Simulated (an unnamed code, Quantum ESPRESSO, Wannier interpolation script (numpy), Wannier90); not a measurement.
**Is RbAu topological?**

Aim: the topological invariants of the filled bands of RbAu with spin–orbit coupling.

Main program and level: unnamed code; PBE, plane waves, spinors with spin–orbit coupling.

### Step 1. Starting point

Symmetry: Pm-3m, No. 221, cubic system. Conventional cell: a = 4.098 Å, b = 4.098 Å, c = 4.098 Å, α = 90.00°, β = 90.00°, γ = 90.00°. Nearest to Rb lie 8 Au at 3.55 Å. Nearest to Au lie 8 Rb at 3.55 Å. Farther neighbours are not listed.

The cell is taken from the Crystallography Open Database. 

### Step 2. Self-consistent run, the unnamed code

Spin–orbit coupling can change the order of the bands, so the run uses two-component states.

Input file input.yaml:

```yaml
crystal:
  lattice:
    - [4.098, 0.0, 0.0]
    - [0.0, 4.098, 0.0]
    - [0.0, 0.0, 4.098]
  atoms:
    - { symbol: Rb, position: [0.5, 0.5, 0.5] }
    - { symbol: Au, position: [0.0, 0.0, 0.0] }
kpoints:
  mp_grid: { grid: [5, 5, 5] }
  band_path:
    path:
      - [0.0, 0.0, 0.0]
      - [0.0, 0.5, 0.0]
      - [0.5, 0.5, 0.0]
      - [0.0, 0.0, 0.0]
      - [0.5, 0.5, 0.5]
      - [0.0, 0.5, 0.0]
    npoints: 15
scf:
  occupations: { method: fermi_dirac, width: 0.05 }
  n_extra_bands: 16
  max_iter: 120
hamiltonian:
  xc: pbe
  pseudopotentials: { kind: nc_fr }
magnetization:
  noncollinear: true
  spin_orbit: true
basis:
  ecutwfc: 830.0
output:
  write_bands: true
  eigenvalues: true
checkpoint:
  write: ck
```

The run is started by

```bash
$ dft run input.yaml --threads 2 --pin off --max-ram 6144MiB --backend cpu --events-out ev --progress --plain --runs-dir out
```

Numbers of over 12 decimals in the logs are rounded to 6 here.

Output:

```text
Warning: basis.ecutwfc = 830 eV is below the records' recommended 1034.032677 eV, and the density's cutoff is lower with it unless basis.ecutrho_ratio is high enough to keep the records' density cutoff: compare with a run at a higher cutoff
scf.n_extra_bands = 16 over 28 filled bands (N_el = 28.0): the run solves 44 bands
Engine: dft, aarch64-unknown-linux-gnu
Pseudopotentials: kind: nc_fr
[...]
k-point 0: bands = [... 24 lower, 5.0783, 5.0783, 5.3896, 5.3896, 12.0801, 12.0801, 12.0801, 12.0801, ... 12 higher]
  k-point 1: bands = [... 24 lower, 5.1462, 5.1462, 5.3783, 5.3783, 10.5701, 10.5701, 12.0671, 12.0671, ... 12 higher]
  k-point 2: bands = [... 24 lower, 5.3652, 5.3652, 5.5801, 5.5801, 8.1677, 8.1677, 12.0429, 12.0429, ... 12 higher]
  k-point 9: bands = [... 24 lower, 5.4312, 5.4312, 6.5278, 6.5278, 9.0144, 9.0144, 9.5486, 9.5486, ... 12 higher]
[key lines of the parts left out:]
SCF converged after 9 iterations
Magnetization: |M| = 0.0000 μB,  M = (+0.0000, +0.0000, +0.0000) μB
Free energy (F): -4756.444947 eV
Fermi energy:    7.354959 eV
```

It took 38 s on 2 threads of Arm Neoverse V1, shared host; peak memory 0.8 GiB; 75 s of CPU time.

Numbers from this step:

| Quantity | Value |
| --- | --- |
| Fermi energy | 7.355 eV |
| gap, the smaller of mesh and path | 0.196 eV |

The run, held to time reversal, converged; its Fermi energy lies at 7.35 eV on this program's zero.

The cutoff lies under the one recommended for these potentials, to save time; total energies need not be converged at it.

### Step 3. Topological invariants

The run restarts from the converged density, follows the filled states over planes of the zone, and reads parities where the symmetry of the state allows it.

input.yaml, the sections that differ from step 2:

```yaml
kpoints:
  mp_grid: { grid: [5, 5, 5] }
checkpoint:
  read: ck
output:
  topological_invariants: true
# crystal, scf, hamiltonian, magnetization, basis: as in step 2
```

Output:

```text
[...]
Crystal: 2 atoms, lattice volume = 68.820 Å³
Basis set: ecut = 830 eV, 3743 PW (Γ)
Bands: 44, of which v1, the nominal top of the filled ones, is band 28 counted from 1 (27 counted from 0)
Symmetry: 48 space group operations + 48 with time reversal
[...]
k-points: 10 of 125
[...]
Z2 = 0;(000), z4 = 0
  bands 28 and 29 are separated throughout the zone, as estimated from the states at the SCF's k-points
  smallest direct gap kept (no minimum is searched for): 1.1536 eV, known to 2.8e-3 eV, at k = (0.5000, 0.5000, 0.5000) in reciprocal vectors
  plane       ν
  k1 = 0      0
  k1 = 1/2    0
  k2 = 0      0
  k2 = 1/2    0
  k3 = 0      0
  k3 = 1/2    0
[key lines of the parts left out:]
Converged-ψ floor refinement (derivative, response, wavefunction or occupation consumer): ⟨swp⟩=7.3  Hψ=1998  notcnv=0
SCF converged after 3 iterations
Magnetization: |M| = 0.0000 μB,  M = (+0.0000, +0.0000, +0.0000) μB
Free energy (F): -4756.444947 eV
Fermi energy:    7.354992 eV
```

It took 44 s on 2 threads; peak memory 0.57 GiB; 86 s of CPU time.

Planes of the zone:

| normal | place | result |
| --- | --- | --- |
| b1 | centre | ν = 0 |
| b1 | face | ν = 0 |
| b2 | centre | ν = 0 |
| b2 | face | ν = 0 |
| b3 | centre | ν = 0 |
| b3 | face | ν = 0 |

Odd-parity filled bands at the time-reversal-invariant points:

| k | odd bands |
| --- | --- |
| (0.0, 0.0, 0.0) | 12 |
| (0.0, 0.0, 0.5) | 8 |
| (0.0, 0.5, 0.0) | 8 |
| (0.0, 0.5, 0.5) | 12 |
| (0.5, 0.0, 0.0) | 8 |
| (0.5, 0.0, 0.5) | 12 |
| (0.5, 0.5, 0.0) | 12 |
| (0.5, 0.5, 0.5) | 8 |

These indices vanish; phases protected by mirrors or rotations are not tested by them.

### Step 4. Outcome

```
direct gap between filled and empty bands : open
Z₂ indices                                : 0;(000)
Z₄ index from parities                    : 0
```

What this shows: These indices vanish; phases protected by mirrors or rotations are not tested by them.

[Logs and program files are shortened in this print: banners, set-up blocks, solver, clock and traceback lines can be left out without a mark of their own.]

[Logs are printed without paths, hosts, clocks, repeated set-up lines and the standing remarks that a program may print on its own settings, such as how far it seeks lower states.]

[Hosts, paths, dates, database ids (printed as entryN), source tags and the programs' standing remarks are cut or masked in the printed files.]

[Where a cell is said to come from a database of computed structures, the database is the Materials Project.]

[Lattice constants of own cells that a recipe calls measured were typed without a cited source.]

[This study's Quantum ESPRESSO runs used version 7.5.]
